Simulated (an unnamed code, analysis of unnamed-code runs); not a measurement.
# H centre (neutral interstitial F) in BaF2: hyperfine coupling against experiment

How near does this set-up come to the measured hyperfine coupling? Subject: H centre (neutral interstitial F) in BaF2. Set-up: PBE, 96-site cell, PBE lattice, 420 eV, k: the single point 1/4 1/4 1/4 then 2x2x2 shifted 0.5 0.5 0.5. The model is a cell of 96 host atoms with 1 F put in. The isotropic coupling follows from the spin density at the nucleus, the nuclear g-factor and the total spin. A local or semilocal functional is the cheapest first rung.

What was measured. 19F on the interstitial side, contact part, printed as 265 G: 742.7 MHz, by EPR (spin resonance) (quoted in “Geometry and charge distribution of H centres in the fluorite structure”, 1981, S Parker, K S Song, C R A Catlow and A M Stoneham, quoting earlier work (1974)). 19F on the lattice side, contact part, printed as 246 G: 689.4 MHz, by EPR (spin resonance) (quoted in “Geometry and charge distribution of H centres in the fluorite structure”, 1981, S Parker, K S Song, C R A Catlow and A M Stoneham, quoting earlier work (1974)). The calculation is set beside it at the end.

Method: plane-wave PAW DFT, PBE; relaxation of all atoms of a defect supercell, in the unnamed code.

## Step 1: Set-up

The cell holds 97 atoms: 32 Ba and 65 F. Cell: a = 12.492 Å, b = 12.492 Å, c = 12.492 Å, α = 90.0°, β = 90.0°, γ = 90.0°. It derives from BaF2 (space group Fm-3m). Nearest the centre at fractional (0.338, 0.338, 0.338): F97 at 0.81 Å, F12 at 1.16 Å, Ba50 at 2.55 Å, Ba27 at 2.55 Å, Ba16 at 2.55 Å, F6 at 2.74 Å, F7 at 2.74 Å, F8 at 2.74 Å.

The host's primitive cell comes from a first run (plane-wave PAW DFT, PBE; relaxation of the host's cell and atoms): vectors of 4.417, 4.417 and 4.417 Å. That is 20.31 Å³ an atom, 2.2 % over the diffraction cell's volume. The supercell is built on it.

## Step 2: Relaxation, charge 0

Every later number rests on the structure around the defect, so the atoms are relaxed at the host's lattice first.

relax/input.yaml reads:

```yaml
relax:
  f_tol: 0.02
  max_steps: 80
  escape_saddle: false
crystal:
  lattice:
    - [12.49198254, 0.0, 0.0]
    - [0.0, 12.49198254, 0.0]
    - [0.0, 0.0, 12.49198254]
  atoms:
    - { symbol: Ba, position: [0.0, 0.0, 0.0] }
    - { symbol: Ba, position: [0.0, 0.25, 0.25] }
    - { symbol: Ba, position: [0.25, 0.0, 0.25] }
    - { symbol: Ba, position: [0.25, 0.25, 0.0] }
    - { symbol: F, position: [0.125, 0.125, 0.125] }
    - { symbol: F, position: [0.125, 0.375, 0.375] }
    - { symbol: F, position: [0.375, 0.125, 0.375] }
    - { symbol: F, position: [0.375, 0.375, 0.125] }
    - { symbol: F, position: [0.125, 0.125, 0.375] }
    - { symbol: F, position: [0.125, 0.375, 0.125] }
    - { symbol: F, position: [0.375, 0.125, 0.125] }
    - { symbol: F, position: [0.391178377, 0.391178377, 0.391178377] }
[... 3 atom lines left out ...]
    - { symbol: Ba, position: [0.25, 0.25, 0.5] }
    - { symbol: F, position: [0.125, 0.125, 0.625] }
[... 2 atom lines left out ...]
    - { symbol: F, position: [0.375, 0.375, 0.625] }
[... 1 atom line left out ...]
    - { symbol: F, position: [0.125, 0.375, 0.625] }
    - { symbol: F, position: [0.375, 0.125, 0.625] }
    - { symbol: F, position: [0.375, 0.375, 0.875] }
[... 2 atom lines left out ...]
    - { symbol: Ba, position: [0.25, 0.5, 0.25] }
[... 1 atom line left out ...]
    - { symbol: F, position: [0.125, 0.625, 0.125] }
[... 1 atom line left out ...]
    - { symbol: F, position: [0.375, 0.625, 0.375] }
[... 1 atom line left out ...]
    - { symbol: F, position: [0.125, 0.625, 0.375] }
[... 1 atom line left out ...]
    - { symbol: F, position: [0.375, 0.625, 0.125] }
[... 1 atom line left out ...]
    - { symbol: Ba, position: [0.0, 0.5, 0.5] }
[... 1 atom line left out ...]
    - { symbol: Ba, position: [0.25, 0.5, 0.75] }
    - { symbol: Ba, position: [0.25, 0.75, 0.5] }
    - { symbol: F, position: [0.125, 0.625, 0.625] }
[... 5 atom lines left out ...]
    - { symbol: F, position: [0.375, 0.625, 0.625] }
[... 2 atom lines left out ...]
    - { symbol: Ba, position: [0.5, 0.25, 0.25] }
[... 2 atom lines left out ...]
    - { symbol: F, position: [0.625, 0.125, 0.125] }
    - { symbol: F, position: [0.625, 0.375, 0.375] }
[... 2 atom lines left out ...]
    - { symbol: F, position: [0.625, 0.125, 0.375] }
    - { symbol: F, position: [0.625, 0.375, 0.125] }
[... 1 atom line left out ...]
    - { symbol: F, position: [0.875, 0.375, 0.375] }
    - { symbol: Ba, position: [0.5, 0.0, 0.5] }
    - { symbol: Ba, position: [0.5, 0.25, 0.75] }
[... 1 atom line left out ...]
    - { symbol: Ba, position: [0.75, 0.25, 0.5] }
    - { symbol: F, position: [0.625, 0.125, 0.625] }
[... 4 atom lines left out ...]
    - { symbol: F, position: [0.625, 0.375, 0.625] }
[... 2 atom lines left out ...]
    - { symbol: Ba, position: [0.5, 0.5, 0.0] }
    - { symbol: Ba, position: [0.5, 0.75, 0.25] }
    - { symbol: Ba, position: [0.75, 0.5, 0.25] }
[... 1 atom line left out ...]
    - { symbol: F, position: [0.625, 0.625, 0.125] }
[... 3 atom lines left out ...]
    - { symbol: F, position: [0.625, 0.625, 0.375] }
[... 3 atom lines left out ...]
    - { symbol: Ba, position: [0.5, 0.5, 0.5] }
[... 11 atom lines left out ...]
    - { symbol: F, position: [0.300504, 0.300504, 0.300504] }
basis:
  ecutwfc: 420
  xc_grid: 2
hamiltonian:
  xc: pbe
kpoints:
  mp_grid: { grid: [1, 1, 1], shift: [0.25, 0.25, 0.25] }
magnetization:
  spin_polarized: true
  initial_magnetization: 1
  spin_locking: { lock_magnetization: hard }
scf:
  occupations: { method: fermi_dirac, width: 0.01 }
  max_iter: 120
output:
  forces: true
checkpoint:
  write: "../relax.run"
  compress: false
  write_wavefunctions: true
  write_every: 100000
```

Command:

```bash
$ dft run input.yaml --threads 8 --pin off --max-ram 14131MiB --backend cpu --events-out ev --progress --plain --runs-dir out
```

Numbers of over 12 decimals in the logs are rounded to 6 here.

The program printed:

```text
[... repeated set-up lines and file paths are left out, and long positions are rounded to six places ...]
Engine: dft, x86_64-unknown-linux-gnu
Pseudopotentials: kind: paw
Pseudopotential: Ba, paw, valence charge 10, recommended cutoff 420 eV (normal), Ba.paw
Pseudopotential: F, paw, valence charge 7, recommended cutoff 420 eV (normal), F.paw
Functional definition: PBE
  parameter kappa = 0.804
  parameter beta = 0.066725
  exchange = pbe_x(kappa = kappa, mu = beta*pi^2/3)
  correlation = pbe_c(beta = beta)
Crystal: 97 atoms, lattice volume = 1949.369 Å³
Basis set: ecut = 420 eV, 38089 PW (Γ), exchange–correlation on 180×180×180 points (8 copies of the dense FFT grid, shifted against one another)
Bands: 485, of which v1, the nominal top of the filled ones, is band 388 counted from 1 (387 counted from 0)
Symmetry: 6 space group operations
Space group: R3m (ITA 160), of the structure as read, at distance tolerance 1.2e-4 Å
Magnetic group: BNS 160.65 (UNI 1295), of the structure as read, at distance tolerance 1.2e-4 Å
k-points: 1
Non-local potential: Ba, projectors of the file, l = 0: 3, l = 1: 2, l = 2: 2, l = 3: 2
Non-local potential: F, projectors of the file, l = 0: 2, l = 1: 2, l = 2: 1
PAW form: soft (Blöchl's): semilocal exchange-correlation on the pseudo side does not see the compensation charge
PAW one-centre angular grid: Ba, 194 points (default); XC on 64 Gauss nodes
PAW one-centre angular grid: F, 110 points (default); XC on 64 Gauss nodes
Initial density: superposition of atomic densities (chi_scale 0.1, normalization cell, long waves kept (reshape's long-wave potential 0.34 eV rms))
Starting moments: Σ|m| = 1 μB on 97 of 97 sites
Initial wavefunctions: pseudopotential atomic-orbital guess
Functional: x = pbe(κ = 0.804, μ = 0.219515), c = pbe(β = 0.066725)
SCF iter   1: F=—  HF=-243216.982598 eV  |F-HF|=—  |Δ(HF+E_count)|=         —  Δρ=7.26e-2 (↑7.06e-2 ↓7.26e-2)  dr2=3.67e2  dr2_m=7.75e-1  M=1.000 μB ∫|m|=1.076 μB  β_m=0.30  ethr=3.10e-3  ⟨swp⟩=7.0  Hψ=4824  notcnv=0  defer=138
preconditioner: auto → Resta (q_TF=auto, 2.340 Å⁻¹)  ε∞=4.7  [insulator: Δε(μ)=0.330 eV  Ē_g=10.614 eV  σ=0.010 eV  W_gap=1.00  n_scr=436 (ndim 8)  ℏωp=20.3 eV  f_vac=0.000  D(μ)=0.00/eV (n_scr^D=0)  ε∞_Penn≈4.7]
spin=Collinear: Resta preconditioning applied to the charge; magnetization (m = ρ↑ − ρ↓) channel mixes plain (no charge-response kernel on spin).
SCF iter   2: F=—  HF=-243139.177663 eV  |F-HF|=—  |Δ(HF+E_count)|=    7.78e1  Δρ=2.08e-2 (↑1.87e-2 ↓2.08e-2)  dr2=5.33e1  dr2_m=7.20e-1  M=1.000 μB ∫|m|=1.107 μB  β_m=0.35  ethr=3.10e-3  ⟨swp⟩=4.5  Hψ=2273  notcnv=0  defer=174
SCF iter   3: F=—  HF=-243127.472724 eV  |F-HF|=—  |Δ(HF+E_count)|=    1.17e1  Δρ=1.16e-2 (↑1.07e-2 ↓1.16e-2)  dr2=1.94e1  dr2_m=2.78e-1  M=1.000 μB ∫|m|=1.097 μB  β_m=0.68  ethr=3.10e-3  ⟨swp⟩=3.0  Hψ=1524  notcnv=0  defer=186
SCF iter   4: F=—  HF=-243122.102201 eV  |F-HF|=—  |Δ(HF+E_count)|=    5.37e0  Δρ=1.48e-2 (↑5.40e-3 ↓1.48e-2)  dr2=5.69e0  dr2_m=5.54e-1  M=1.000 μB ∫|m|=1.103 μB  β_m=0.57  ethr=2.50e-3  ⟨swp⟩=4.5  Hψ=1918  notcnv=0  defer=186
SCF iter   5: F=—  HF=-243121.421831 eV  |F-HF|=—  |Δ(HF+E_count)|=   6.80e-1  Δρ=2.95e-3 (↑2.52e-3 ↓2.95e-3)  dr2=6.24e-1  dr2_m=6.83e-3  M=1.000 μB ∫|m|=1.098 μB  β_m=0.70  ethr=7.34e-4  ⟨swp⟩=2.5  Hψ=1869  notcnv=0  defer=186
SCF iter   6: F=—  HF=-243121.767988 eV  |F-HF|=—  |Δ(HF+E_count)|=   3.46e-1  Δρ=1.40e-3 (↑1.24e-3 ↓1.40e-3)  dr2=1.29e-1  dr2_m=7.01e-4  M=1.000 μB ∫|m|=1.101 μB  β_m=0.71  ethr=8.06e-5  ⟨swp⟩=4.5  Hψ=1883  notcnv=0  defer=186
SCF iter   7: F=—  HF=-243121.860375 eV  |F-HF|=—  |Δ(HF+E_count)|=   9.24e-2  Δρ=8.80e-4 (↑5.73e-4 ↓8.80e-4)  dr2=3.17e-2  dr2_m=1.14e-3  M=1.000 μB ∫|m|=1.098 μB  β_m=0.69  ethr=1.66e-5  ⟨swp⟩=5.0  Hψ=1976  notcnv=0  defer=186
SCF iter   8: F=—  HF=-243121.892482 eV  |F-HF|=—  |Δ(HF+E_count)|=   3.21e-2  Δρ=2.45e-4 (↑1.78e-4 ↓2.45e-4)  dr2=2.84e-3  dr2_m=9.13e-5  M=1.000 μB ∫|m|=1.099 μB  β_m=0.81  ethr=4.09e-6  ⟨swp⟩=4.0  Hψ=1913  notcnv=0  defer=186
SCF iter   9: F=—  HF=-243121.901450 eV  |F-HF|=—  |Δ(HF+E_count)|=   8.97e-3  Δρ=2.30e-4 (↑1.46e-4 ↓2.30e-4)  dr2=1.89e-3  dr2_m=6.78e-5  M=1.000 μB ∫|m|=1.098 μB  β_m=0.65  ethr=3.67e-7  ⟨swp⟩=3.0  Hψ=1576  notcnv=0  defer=186
SCF iter  10: F=—  HF=-243121.901778 eV  |F-HF|=—  |Δ(HF+E_count)|=   3.29e-4  Δρ=3.13e-5 (↑2.42e-5 ↓3.13e-5)  dr2=3.91e-5  dr2_m=1.77e-6  M=1.000 μB ∫|m|=1.098 μB  β_m=0.78  ethr=2.44e-7  ⟨swp⟩=2.0  Hψ=1504  notcnv=0  defer=186
SCF iter  11: F=—  HF=-243121.901970 eV  |F-HF|=—  |Δ(HF+E_count)|=   1.92e-4  Δρ=1.82e-5 (↑1.56e-5 ↓1.82e-5)  dr2=1.36e-5  dr2_m=3.27e-7  M=1.000 μB ∫|m|=1.098 μB  β_m=0.73  ethr=1.29e-9  ⟨swp⟩=4.0  Hψ=2951  notcnv=0
SCF iter  12: F=-243121.901988 eV  HF=-243121.901986 eV  |F-HF|=1.67e-6  |Δ(HF+E_count)|=   1.58e-5  Δρ=1.07e-5 (↑7.35e-6 ↓1.07e-5)  dr2=3.89e-6  dr2_m=2.34e-7  M=1.000 μB ∫|m|=1.098 μB  ethr=1.29e-9  ⟨swp⟩=4.0  Hψ=2552  notcnv=0
SCF 1 converged in 12 iterations: F = -243121.901988 eV  dr2 = 3.89e-6
  greatest PAW one-centre occupation: 0.955 electrons in one spin orbital (limit 2), on the Ba atom at site 84 (counted from 0), in its partial waves of l = 0
relax step   1: F+E_penalty+E_count = -243121.90198794 eV  Δ(F+E_penalty+E_count) = +0.000e0 eV  max|allowed force component| = 8.411e-1 eV/Å  Δτ_max = 0.0000 Å  (12 SCF iters, dr2 threshold 1.00e-5 eV, accepted)
[... the SCF cycles and remarks between the steps are left out from here to the last step ...]
relax step   2: F+E_penalty+E_count = -243122.08294026 eV  Δ(F+E_penalty+E_count) = -1.810e-1 eV  max|allowed force component| = 4.122e-1 eV/Å  Δτ_max = 0.1997 Å  (8 SCF iters, dr2 threshold 4.42e-5 eV, accepted)
relax step   3: F+E_penalty+E_count = -243122.29669469 eV  Δ(F+E_penalty+E_count) = -2.138e-1 eV  max|allowed force component| = 6.807e-2 eV/Å  Δτ_max = 0.2000 Å  (9 SCF iters, dr2 threshold 1.06e-5 eV, accepted)
relax step   4: F+E_penalty+E_count = -243122.31538931 eV  Δ(F+E_penalty+E_count) = -1.869e-2 eV  max|allowed force component| = 4.602e-2 eV/Å  Δτ_max = 0.1324 Å  (11 SCF iters, accepted)
relax step   5: F+E_penalty+E_count = -243122.32162030 eV  Δ(F+E_penalty+E_count) = -6.231e-3 eV  max|allowed force component| = 2.184e-2 eV/Å  Δτ_max = 0.0133 Å  (8 SCF iters, accepted)
SCF iter   1: F=—  HF=-243122.317075 eV  |F-HF|=—  |Δ(HF+E_count)|=         —  Δρ=1.23e-3 (↑2.39e-4 ↓1.23e-3)  dr2=1.06e-2  dr2_m=6.95e-3  M=1.000 μB ∫|m|=1.099 μB  β_m=0.30  ethr=4.40e-6  ⟨swp⟩=5.5  Hψ=2635  notcnv=0  defer=186
SCF iter   2: F=—  HF=-243122.319345 eV  |F-HF|=—  |Δ(HF+E_count)|=   2.27e-3  Δρ=8.09e-4 (↑1.96e-4 ↓8.09e-4)  dr2=2.63e-3  dr2_m=3.13e-3  M=1.000 μB ∫|m|=1.099 μB  β_m=0.44  ethr=1.37e-6  ⟨swp⟩=2.0  Hψ=1657  notcnv=0  defer=186
SCF iter   3: F=—  HF=-243122.321971 eV  |F-HF|=—  |Δ(HF+E_count)|=   2.63e-3  Δρ=4.41e-4 (↑8.47e-5 ↓4.41e-4)  dr2=1.82e-3  dr2_m=8.83e-4  M=1.000 μB ∫|m|=1.099 μB  β_m=0.46  ethr=3.39e-7  ⟨swp⟩=2.0  Hψ=1496  notcnv=0  defer=186
SCF iter   4: F=—  HF=-243122.322563 eV  |F-HF|=—  |Δ(HF+E_count)|=   5.92e-4  Δρ=1.08e-4 (↑3.38e-5 ↓1.08e-4)  dr2=2.18e-4  dr2_m=4.88e-5  M=1.000 μB ∫|m|=1.099 μB  β_m=0.40  ethr=2.35e-7  ⟨swp⟩=2.0  Hψ=1496  notcnv=0  defer=186
SCF iter   5: F=—  HF=-243122.322550 eV  |F-HF|=—  |Δ(HF+E_count)|=   1.30e-5  Δρ=3.09e-5 (↑1.81e-5 ↓3.09e-5)  dr2=1.17e-5  dr2_m=5.33e-6  M=1.000 μB ∫|m|=1.099 μB  β_m=0.62  ethr=2.81e-8  ⟨swp⟩=2.0  Hψ=1496  notcnv=0  defer=186
SCF iter   6: F=—  HF=-243122.322619 eV  |F-HF|=—  |Δ(HF+E_count)|=   6.93e-5  Δρ=8.26e-6 (↑3.97e-6 ↓8.26e-6)  dr2=1.46e-6  dr2_m=2.94e-7  M=1.000 μB ∫|m|=1.099 μB  β_m=0.59  ethr=1.51e-9  ⟨swp⟩=2.0  Hψ=1527  notcnv=0  defer=186
SCF iter   7: F=—  HF=-243122.322619 eV  |F-HF|=—  |Δ(HF+E_count)|=   2.25e-8  Δρ=2.89e-6 (↑1.60e-6 ↓2.89e-6)  dr2=2.03e-7  dr2_m=4.16e-8  M=1.000 μB ∫|m|=1.099 μB  β_m=0.68  ethr=1.88e-10  ⟨swp⟩=2.0  Hψ=1493  notcnv=0  defer=186
SCF iter   8: F=-243122.322619 eV  HF=-243122.322619 eV  |F-HF|=1.57e-9  |Δ(HF+E_count)|=   6.16e-8  Δρ=7.98e-7 (↑5.78e-7 ↓7.98e-7)  dr2=2.52e-8  dr2_m=1.34e-9  M=1.000 μB ∫|m|=1.099 μB  ethr=1.29e-11  ⟨swp⟩=4.0  Hψ=2696  notcnv=0
SCF 6 converged in 8 iterations: F = -243122.322619 eV  dr2 = 2.52e-8
relax step   6: F+E_penalty+E_count = -243122.32261898 eV  Δ(F+E_penalty+E_count) = -9.987e-4 eV  max|allowed force component| = 6.938e-3 eV/Å  Δτ_max = 0.0235 Å  (8 SCF iters, accepted)
NSCF: frozen V_eff on 1 k-points
the band table was solved once a step of the walk had ended and its energy, with any forces and stress, was formed, with the checks that follow a solve (3621 applications of the Hamiltonian). They found nothing against the state; [...]
SCF converged after 8 iterations
Stability checked in part: among states of this total moment the steps that led to this state did not find it unstable. No probe was made; neither looks for a lower state of another moment (fixed_total_moment; see scf.lower_state_search)
Magnetization: 1.0000 μB (388.0000 up, 387.0000 down)
Absolute magnetization: 1.1011 μB (∫|ρ↑−ρ↓|, with the PAW one-centre terms)
Spin contamination: 0.0023 ħ² per cell (⟨S²⟩ above its minimum at these occupations)
Per-site moments (μB) at R_I (Å): [(0.000357214, 1.114659), (-0.000209226, 1.111507), (-0.000209226, 1.111507), [... 94 left out ...]
Free energy (F): -243122.322619 eV
Harris-Foulkes:  -243122.322619 eV  (|F-HF|=1.57e-9)
Internal energy: -243122.322619 eV  (E = F + TS)
E sigma→0 (E₀):  -243122.322619 eV
Fermi energy:    3.233991 (↑ 6.543905, ↓ 3.233750) eV
--- Per-component energies (eV) ---
  E_band       = -3422.983941
  E_kinetic    = 18861.643954
  E_local      = -50670.549165  (includes V_loc(G=0)·N_el)
  E_nonlocal   = 6584.683903
  E_hartree    = 19149.993122
  E_xc         = -10635.241030
  E_vxc        = -11074.068617  (∫ρ·V_xc dr)
  E_paw        = -180247.855530  (= ΣΔE_a)
  E_vpaw       = -5424.810238  (= ΣTr[D̂ρ^β])
  E_aug_tail   = 0.133764  (compensation charges beyond the density's cutoff)
  E_ewald      = -46165.131636
  E_smearing   = -0.000000  (= −TS)
  E_closure    = -0.000000  (closes the sum)
  Σ components = -243122.322619   (vs F -243122.322619, Δ=0.00e0)
--- Forces (eV/Å), atoms counted from 1 ---
  atom   1  Ba    -0.00249255    -0.00249255    -0.00249255
  atom   2  Ba    -0.00178157     0.00091693     0.00091693
  [... 3 atoms left out ...]
  atom   6  F      0.00693792    -0.00028271    -0.00028271
  atom   7  F     -0.00028271     0.00693792    -0.00028271
  atom   8  F     -0.00028271    -0.00028271     0.00693792
  [... 3 atoms left out ...]
  atom  12  F      0.00128367     0.00128367     0.00128367
  [... 3 atoms left out ...]
  atom  16  Ba    -0.00664210    -0.00664210    -0.00271042
  [... 10 atoms left out ...]
  atom  27  Ba    -0.00664210    -0.00271042    -0.00664210
  [... 3 atoms left out ...]
  atom  31  F      0.00593314    -0.00020952     0.00593314
  [... 18 atoms left out ...]
  atom  50  Ba    -0.00271042    -0.00664210    -0.00664210
  [... 34 atoms left out ...]
  atom  85  Ba     0.00220395     0.00220395     0.00220395
  [... 11 atoms left out ...]
  atom  97  F     -0.00285828    -0.00285828    -0.00285828
  max |Σ_I F_I| component: 3.69e-5 eV/Å
--- Band table (eV) ---
  k-point 0 ↑: bands = ["-20.0772", "-20.0285", "-19.9817", "-19.9817", [... 477 left out ...] "12.8922", "12.9257", "12.9257", "12.9773"]
  k-point 0 ↓: bands = ["-20.0673", "-20.0230", "-19.9818", "-19.9818", [... 477 left out ...] "12.8980", "12.9274", "12.9274", "12.9812"]
--- Relaxed structure (6 steps of the walk, 6 accepted, 0 SCFs on fresh bases) ---
  F+E_penalty+E_count = -243122.32261898 eV   max|allowed force component| = 6.938e-3 eV/Å
  atoms:
    - { symbol: Ba, position: [0.001479, 0.001479, 0.001479] }
    - { symbol: Ba, position: [0.002044, 0.252067, 0.252067] }
    [... 3 atoms left out ...]
    - { symbol: F, position: [0.116297, 0.381439, 0.381439] }
    - { symbol: F, position: [0.381439, 0.116297, 0.381439] }
    - { symbol: F, position: [0.381439, 0.381439, 0.116297] }
    [... 3 atoms left out ...]
    - { symbol: F, position: [0.374917, 0.374917, 0.374917] }
    [... 3 atoms left out ...]
    - { symbol: Ba, position: [0.246270, 0.246270, 0.500512] }
    [... 10 atoms left out ...]
    - { symbol: Ba, position: [0.246270, 0.500512, 0.246270] }
    [... 3 atoms left out ...]
    - { symbol: F, position: [0.375251, 0.619558, 0.375251] }
    [... 18 atoms left out ...]
    - { symbol: Ba, position: [0.500512, 0.246270, 0.246270] }
    [... 34 atoms left out ...]
    - { symbol: Ba, position: [0.503553, 0.503553, 0.503553] }
    [... 11 atoms left out ...]
    - { symbol: F, position: [0.278816, 0.278816, 0.278816] }
```

Wall time 2.3 min (8 threads of AMD EPYC 9B45 (Zen 5), shared host); peak memory 9.2 GiB.

(Continued in part 2 of 2.)

[Logs are printed without paths, hosts, clocks, repeated set-up lines and the standing remarks that a program may print on its own settings, such as how far it seeks lower states.]

[Hosts, paths, dates, database ids (printed as entryN), source tags and the programs' standing remarks are cut or masked in the printed files.]

[For some hosts the program warned that the k-mesh of the response run may be too coarse for force constants and the static dielectric constant; such warnings are not shown here.]
